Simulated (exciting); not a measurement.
**Core excitons at the B K edge of RbBe2BO3F2**

Wanted: the near-edge spectrum and the bound core excitons at the B K edge of RbBe2BO3F2.

Calculated with exciting sodium; X-ray absorption, core-level Bethe-Salpeter equation, exchange and statically screened direct term, Tamm-Dancoff, all-electron LAPW+lo LDA.

## Step 1: The starting structure

Symmetry: R32, No. 155, trigonal system. Conventional cell: a = 4.439 Å, b = 4.439 Å, c = 19.820 Å, α = 90.00°, β = 90.00°, γ = 120.00°. Nearest to Rb lie 6 F at 2.83 Å and 6 O at 3.64 Å. Nearest to F lie 1 Be at 1.53 Å and 3 Rb at 2.83 Å. Nearest to O lie 2 B at 1.37 to 3.07 Å and 4 Be at 1.64 to 2.96 Å and 2 Rb at 3.64 Å. B has 3 O at 1.37 Å nearest. Be has 1 F at 1.53 Å and 3 O at 1.64 Å nearest. Farther neighbours and most contacts between anions are not listed.

Structure file:

```xyz
9
Lattice="2.2193 1.2813 6.6067 -2.2193 1.2813 6.6067 0.0000 -2.5627 6.6067" Properties=species:S:1:pos:R:3 pbc="T T T"
Rb    0.0000    0.0000    0.0000
F     0.0000    0.0000   14.4224
F     0.0000    0.0000    5.3976
O    -0.6837    1.1842    9.9100
O     1.3673    0.0000    9.9100
O    -0.6837   -1.1842    9.9100
B     0.0000    0.0000    9.9100
Be    0.0000    0.0000   15.9525
Be    0.0000    0.0000    3.8675
```

Differences between curves are given as r.m.s. difference over r.m.s. height.

## Step 2: The self-consistent potential

The species files are the program's own, with muffin-tin radii set in the input.

File input.xml:

```
<input>
  <title>RbBe2BO3F2</title>
  <structure speciespath="." autormt="false" epslat="1.0e-5">
    <crystal>
      <basevect>4.1939636739 2.4213860561 12.4847905945</basevect>
      <basevect>-4.1939636739 2.4213860561 12.4847905945</basevect>
      <basevect>0.0000000000 -4.8427721123 12.4847905945</basevect>
    </crystal>
    <species speciesfile="Rb.xml" rmt="1.901">
      <atom coord="0.0000000000 0.0000000000 0.0000000000"/>
    </species>
    <species speciesfile="F.xml" rmt="1.253">
      <atom coord="0.7276666667 0.7276666667 0.7276666667"/>
      <atom coord="0.2723333333 0.2723333333 0.2723333333"/>
    </species>
    <species speciesfile="O.xml" rmt="1.253">
      <atom coord="0.5000000000 0.8080500000 0.1919500000"/>
      <atom coord="0.8080500000 0.1919500000 0.5000000000"/>
      <atom coord="0.1919500000 0.5000000000 0.8080500000"/>
    </species>
    <species speciesfile="B.xml" rmt="1.253">
      <atom coord="0.5000000000 0.5000000000 0.5000000000"/>
    </species>
    <species speciesfile="Be.xml" rmt="1.552">
      <atom coord="0.8048666667 0.8048666667 0.8048666667"/>
      <atom coord="0.1951333333 0.1951333333 0.1951333333"/>
    </species>
  </structure>
  <groundstate do="fromscratch" xctype="LDA_PW" ngridk="3 3 3" rgkmax="6.5" gmaxvr="14" nempty="8" swidth="0.001" maxscl="100" epsengy="1e-5"/>
</input>
```

Started as:

```bash
OMP_NUM_THREADS=1 mpirun -n 4 exciting
```

Numbers of over 12 decimals in the logs are rounded to 6 here.

What it wrote:

```text
EXCITING SODIUM started
********************************************************************************
* Ground-state run starting from atomic densities                              *
********************************************************************************
+ Starting initialization                                                      +
[... lattice and species ...]
 Spin treatment                             :    spin-unpolarised
 Number of Bravais lattice symmetries       :      12
[...]
valence-band maximum at    6      0.3333  0.3333  0.3333
     conduction-band minimum at    1      0.0000  0.0000  0.0000
+ Self-consistent loop stopped                                                 +
 STATE.OUT is written
********************************************************************************
* Groundstate module stopped                                                   *
********************************************************************************
 Total time spent (seconds)                 :       301.50
| EXCITING SODIUM stopped                                                      =
[key lines of the parts left out:]
Total energy                               :     -3455.47616525
Fermi energy                               :         0.12602225
```

The job ended after 5 min (4 MPI ranks of Arm Neoverse V1, shared host).

The mesh shows a gap of 5.82 eV. Core levels (Dirac, from the valence top):

```
atom  level  energy (eV)
   B  1s1/2       -169.2
```

## Step 3: A richer basis for the empty states

Each species file gets more local orbitals, built from u and its energy derivative at 0.15 Ha and u at 0.9 Ha.

input.xml is that of step 2.

File SPECIES.xml, added lines:

```
<lo l="L">  <!-- L = 0, 1, 2 -->
  <wf matchingOrder="0" trialEnergy="0.1500" searchE="false"/>
  <wf matchingOrder="1" trialEnergy="0.1500" searchE="false"/>
  <wf matchingOrder="0" trialEnergy="0.9000" searchE="false"/>
</lo>
```

Started as:

```bash
OMP_NUM_THREADS=1 mpirun -n 4 exciting
```

What it wrote:

```text
EXCITING SODIUM started
********************************************************************************
* Ground-state run starting from atomic densities                              *
********************************************************************************
+ Starting initialization                                                      +
[... lattice and species ...]
 Spin treatment                             :    spin-unpolarised
 Number of Bravais lattice symmetries       :      12
[...]
valence-band maximum at    6      0.3333  0.3333  0.3333
     conduction-band minimum at    1      0.0000  0.0000  0.0000
+ Self-consistent loop stopped                                                 +
 STATE.OUT is written
********************************************************************************
* Groundstate module stopped                                                   *
********************************************************************************
 Total time spent (seconds)                 :       302.86
| EXCITING SODIUM stopped                                                      =
[key lines of the parts left out:]
Total energy                               :     -3455.47821122
Fermi energy                               :         0.12621302
```

The job ended after 5.1 min (4 MPI ranks).

Against the first ground state the total energy moves by -6 meV an atom and the gap by 0.00 eV.

## Step 4: Screening, kernels and BSE for B atom 7

The absorber has 3 O at 1.37 Å (trigonal planar, site symmetry 32).

input.xml, as its differences from that of step 3:

```diff
@@ -28,3 +28,20 @@
   </structure>
-  <groundstate do="fromscratch" xctype="LDA_PW" ngridk="3 3 3" rgkmax="6.5" gmaxvr="14" nempty="8" swidth="0.001" maxscl="100" epsengy="1e-5"/>
+  <groundstate do="skip" xctype="LDA_PW" ngridk="3 3 3" rgkmax="6.5" gmaxvr="14" nempty="8" swidth="0.001" maxscl="100" epsengy="1e-5"/>
+  <xs xstype="BSE" ngridk="3 3 3" ngridq="3 3 3" vkloff="0.097 0.273 0.493" rgkmax="6.5" nempty="47" gqmax="3" lmaxapwwf="5" lmaxemat="2" broad="0.01654" tevout="true">
+    <energywindow intv="5.989 7.606" points="440"/>
+    <screening screentype="full" nempty="75"/>
+    <BSE xas="true" xasspecies="4" xasatom="1" xasedge="K" bsetype="singlet" nstlxas="1 43"/>
+    <qpointset>
+      <qpoint>0 0 0</qpoint>
+    </qpointset>
+    <plan>
+      <doonly task="xsgeneigvec"/>
+      <doonly task="writepmatxs"/>
+      <doonly task="scrgeneigvec"/>
+      <doonly task="scrwritepmat"/>
+      <doonly task="screen"/>
+      <doonly task="scrcoulint"/>
+      <doonly task="exccoulint"/>
+    </plan>
+  </xs>
 </input>
```

File input.xml for the last start (plan only):

```
  <plan>
    <doonly task="bse"/>
  </plan>
```

Started as:

```bash
OMP_NUM_THREADS=1 mpirun -n 4 exciting
OMP_NUM_THREADS=4 exciting
```

What it wrote:

```text
| EXCITING SODIUM started for task xsgeneigvec ( 301)                          =
One-shot GS runs for BSE calculations
One-shot GS runs for k+qmt/2 grids
Info(xsgeneigvec): Generating eigenvectors for Q-point      1
Info(xsgeneigvec): Generation of eigenvectors finished
| EXCITING SODIUM started for task writepmatxs ( 320)                          =
Info(writepmatxs): Momentum matrix elements finished
| EXCITING SODIUM started for task scrgeneigvec ( 401)                         =
One-shot GS runs for BSE calculations
One-shot GS runs for k+qmt/2 grids
[...]
Info(setup_bse_block): Setting up RR part of hamiltonian
Info(setup_bse_block): Singlet spin state
Info(bse): Diagonalizing RR Hamiltonian (TDA)
Info(bse): Invoking Lapack routine ZHEEVR
      2322 eigen solutions found in the interval:
         i1=       1 i2=    2322
Info(bse): Writing excition energies and oscillator strengths to text file.
Info(makespectrum_dist): Making spectrum using formula for coupling with time reversed AR basis.
Info(makespectrum_dist): Using formalism for vanishing momentum transfer.
Info(writederived): Writing quantities derived from the macroscopic dielectric function.
Info(bselauncher): Spectrum finished for iqmt=  1
Info(bselauncher): All done for BSE type singlet
```

Wall time 45 min (4 MPI ranks).

Wall time by task: xsgeneigvec 74 s, writepmatxs 8.4 s, scrgeneigvec 74 s, scrwritepmat 10 s, screen 12 min, scrcoulint 22 min, exccoulint 7.8 min, bse 10 s.

The B K spectrum of B atom 7 (energy from the Kohn–Sham onset, core level to the lowest empty state found on the meshes used, 174.97 eV; the ground-state mesh sets it, and the shifted mesh has its lowest transition 0.28 eV above it; Im ε scaled to the maximum of the singlet run; cut below the end of the band set):

```
E (eV)  isotropic  ε ⊥ c  ε ∥ c
  -8.5       0.02   0.00   0.05
  -8.0       0.02   0.00   0.06
  -7.5       0.03   0.01   0.09
  -7.0       0.05   0.01   0.13
  -6.5       0.07   0.01   0.21
  -6.0       0.14   0.01   0.40
  -5.5       0.33   0.01   0.98
  -5.0       0.91   0.01   2.71
  -4.5       0.63   0.01   1.87
  -4.0       0.23   0.01   0.66
  -3.5       0.11   0.01   0.30
  -3.0       0.07   0.02   0.17
  -2.5       0.05   0.02   0.11
  -2.0       0.04   0.03   0.08
  -1.5       0.04   0.03   0.06
  -1.0       0.05   0.05   0.05
  -0.5       0.07   0.07   0.06
   0.0       0.11   0.12   0.08
   0.5       0.16   0.19   0.10
   1.0       0.24   0.29   0.13
   1.5       0.39   0.52   0.12
   2.0       0.52   0.73   0.10
   2.5       0.69   1.00   0.09
   3.0       0.61   0.88   0.06
   3.5       0.49   0.71   0.05
   4.0       0.39   0.56   0.05
   4.5       0.28   0.39   0.05
   5.0       0.21   0.28   0.07
   5.5       0.19   0.23   0.10
   6.0       0.21   0.26   0.10
   6.5       0.22   0.29   0.08
   7.0       0.18   0.23   0.08
   7.5       0.16   0.20   0.08
   8.0       0.18   0.23   0.07
   8.5       0.17   0.23   0.07
   9.0       0.16   0.20   0.07
   9.5       0.13   0.16   0.07
  10.0       0.11   0.11   0.11
  10.5       0.10   0.08   0.13
  11.0       0.09   0.08   0.09
  11.5       0.08   0.09   0.07
  12.0       0.08   0.09   0.06
  12.5       0.07   0.08   0.05
  13.0       0.07   0.08   0.05
  13.5       0.08   0.08   0.07
  14.0       0.07   0.07   0.08
  14.5       0.07   0.07   0.06
  15.0       0.06   0.07   0.06
  15.5       0.06   0.07   0.05
  16.0       0.07   0.08   0.05
  16.5       0.07   0.08   0.05
  17.0       0.07   0.08   0.04
  17.5       0.07   0.08   0.05
  18.0       0.07   0.08   0.06
```

Maxima (height): -4.9 eV (1.00), 2.6 eV (0.70), 6.4 eV (0.22) and 8.2 eV (0.18).

The Hamiltonian has 2322 rows. The lowest groups of eigenvalues and the brightest ones, on the scale above (the program counts from the shifted mesh's onset, 0.28 eV higher). Core spinors bring spin-forbidden partners, so dark means forbidden by spin or by symmetry, and the shifted mesh splits states that symmetry would keep together:

```
energy (eV)  states within 10 meV  relative strength
     -5.327                     1               dark
     -4.852                     1               1.00
     -1.424                     2               dark
     -0.594                     2             0.0016
     -0.295                     2             0.0027
     -0.224                     2             0.0051
      1.703                     1              0.062
      1.781                     1              0.056
      2.507                     1               0.11
      2.533                     2              0.080
      2.549                     1              0.035
      2.570                     2              0.038
```

## Step 5: Independent particles

input.xml, as its differences from that of step 4:

```diff
@@ -32,3 +32,3 @@
     <screening screentype="full" nempty="75"/>
-    <BSE xas="true" xasspecies="4" xasatom="1" xasedge="K" bsetype="singlet" nstlxas="1 43"/>
+    <BSE xas="true" xasspecies="4" xasatom="1" xasedge="K" bsetype="IP" nstlxas="1 43"/>
     <qpointset>
@@ -37,9 +37,3 @@
     <plan>
-      <doonly task="xsgeneigvec"/>
-      <doonly task="writepmatxs"/>
-      <doonly task="scrgeneigvec"/>
-      <doonly task="scrwritepmat"/>
-      <doonly task="screen"/>
-      <doonly task="scrcoulint"/>
-      <doonly task="exccoulint"/>
+      <doonly task="bse"/>
     </plan>
```

Started as:

```bash
OMP_NUM_THREADS=4 exciting
```

What it wrote:

```text
| EXCITING SODIUM started for task bse ( 445)                                  =
Info(bselauncher): Init time:    1.101374
Info(bselauncher): Setting up and diagonalizing BSE Hamiltonian.
Info(bselauncher): Using momentum transfer vectors from list :   1 to  1
Info(bselauncher): Distributing qmt-points over   1 processes.
Info(bselauncher): BSE type: IP
Info(bselauncher): Momentum transfer list index: iqmt=  1
Info(bselauncher): Momentum transfer: vqmtl=   0.000   0.000   0.000
Info(bse): Inspecting occupations...
Info(setranges_modxs): Number of non-reduced k-points:       27
[...]
highest unoccupied state:  67
  Opening gap with a scissor of:      0.000/H      0.000/eV
Info(select_transitions): Number of participating transitions:    2322
Info(bse): Selecting transitions...
Info(bse):bsegap (eV):   175.249038
Info(bse): IP requested, nothing much to do
Info(bse): Writing excition energies and oscillator strengths to text file.
Info(makespectrum_dist): Making spectrum using formula for coupling with time reversed AR basis.
Info(makespectrum_dist): Using formalism for vanishing momentum transfer.
Info(writederived): Writing quantities derived from the macroscopic dielectric function.
Info(bselauncher): Spectrum finished for iqmt=  1
Info(bselauncher): All done for BSE type IP
```

Run time: 3 s. Hardware: 4 threads.

Maxima (height): 1.9 eV (0.48), 4.1 eV (0.22), 9.5 eV (0.27), 13.3 eV (0.46) and 15.2 eV (0.27). Against the singlet run the r.m.s. difference is 88 %. The highest maximum lies at 1.9 eV (0.48), against -4.9 eV (1.00).

## Step 6: Exchange alone

input.xml, as its differences from that of step 5:

```diff
@@ -32,3 +32,3 @@
     <screening screentype="full" nempty="75"/>
-    <BSE xas="true" xasspecies="4" xasatom="1" xasedge="K" bsetype="IP" nstlxas="1 43"/>
+    <BSE xas="true" xasspecies="4" xasatom="1" xasedge="K" bsetype="RPA" nstlxas="1 43"/>
     <qpointset>
```

Started as:

```bash
OMP_NUM_THREADS=4 exciting
```

What it wrote:

```text
| EXCITING SODIUM started for task bse ( 445)                                  =
Info(bselauncher): Init time:    1.111540
Info(bselauncher): Setting up and diagonalizing BSE Hamiltonian.
Info(bselauncher): Using momentum transfer vectors from list :   1 to  1
Info(bselauncher): Distributing qmt-points over   1 processes.
Info(bselauncher): BSE type: RPA
Info(bselauncher): Momentum transfer list index: iqmt=  1
Info(bselauncher): Momentum transfer: vqmtl=   0.000   0.000   0.000
Info(bse): Inspecting occupations...
Info(setranges_modxs): Number of non-reduced k-points:       27
[...]
Info(setup_bse_block): Setting up RR part of hamiltonian
Info(setup_bse_block): Using RPA approximation
Info(bse): Diagonalizing RR Hamiltonian (TDA)
Info(bse): Invoking Lapack routine ZHEEVR
      2322 eigen solutions found in the interval:
         i1=       1 i2=    2322
Info(bse): Writing excition energies and oscillator strengths to text file.
Info(makespectrum_dist): Making spectrum using formula for coupling with time reversed AR basis.
Info(makespectrum_dist): Using formalism for vanishing momentum transfer.
Info(writederived): Writing quantities derived from the macroscopic dielectric function.
Info(bselauncher): Spectrum finished for iqmt=  1
Info(bselauncher): All done for BSE type RPA
```

The job ended after 12 s (4 threads).

Maxima (height): 2.1 eV (0.40), 4.2 eV (0.25), 9.6 eV (0.25), 13.5 eV (0.46) and 15.2 eV (0.29). Against the independent-particle run the r.m.s. difference is 15 %. Moving the earlier curve by +0.2 eV leaves 9 %. The highest maximum lies at 13.5 eV (0.46), against 1.9 eV (0.48).

[end of part 1 of 2]

[Banner, clock and machine lines of the logs are left out without a mark of their own.]

[Logs are printed without paths, hosts, clocks, repeated set-up lines and the standing remarks that a program may print on its own settings, such as how far it seeks lower states.]

[Hosts, paths, dates, database ids (printed as entryN), source tags and the programs' standing remarks are cut or masked in the printed files.]
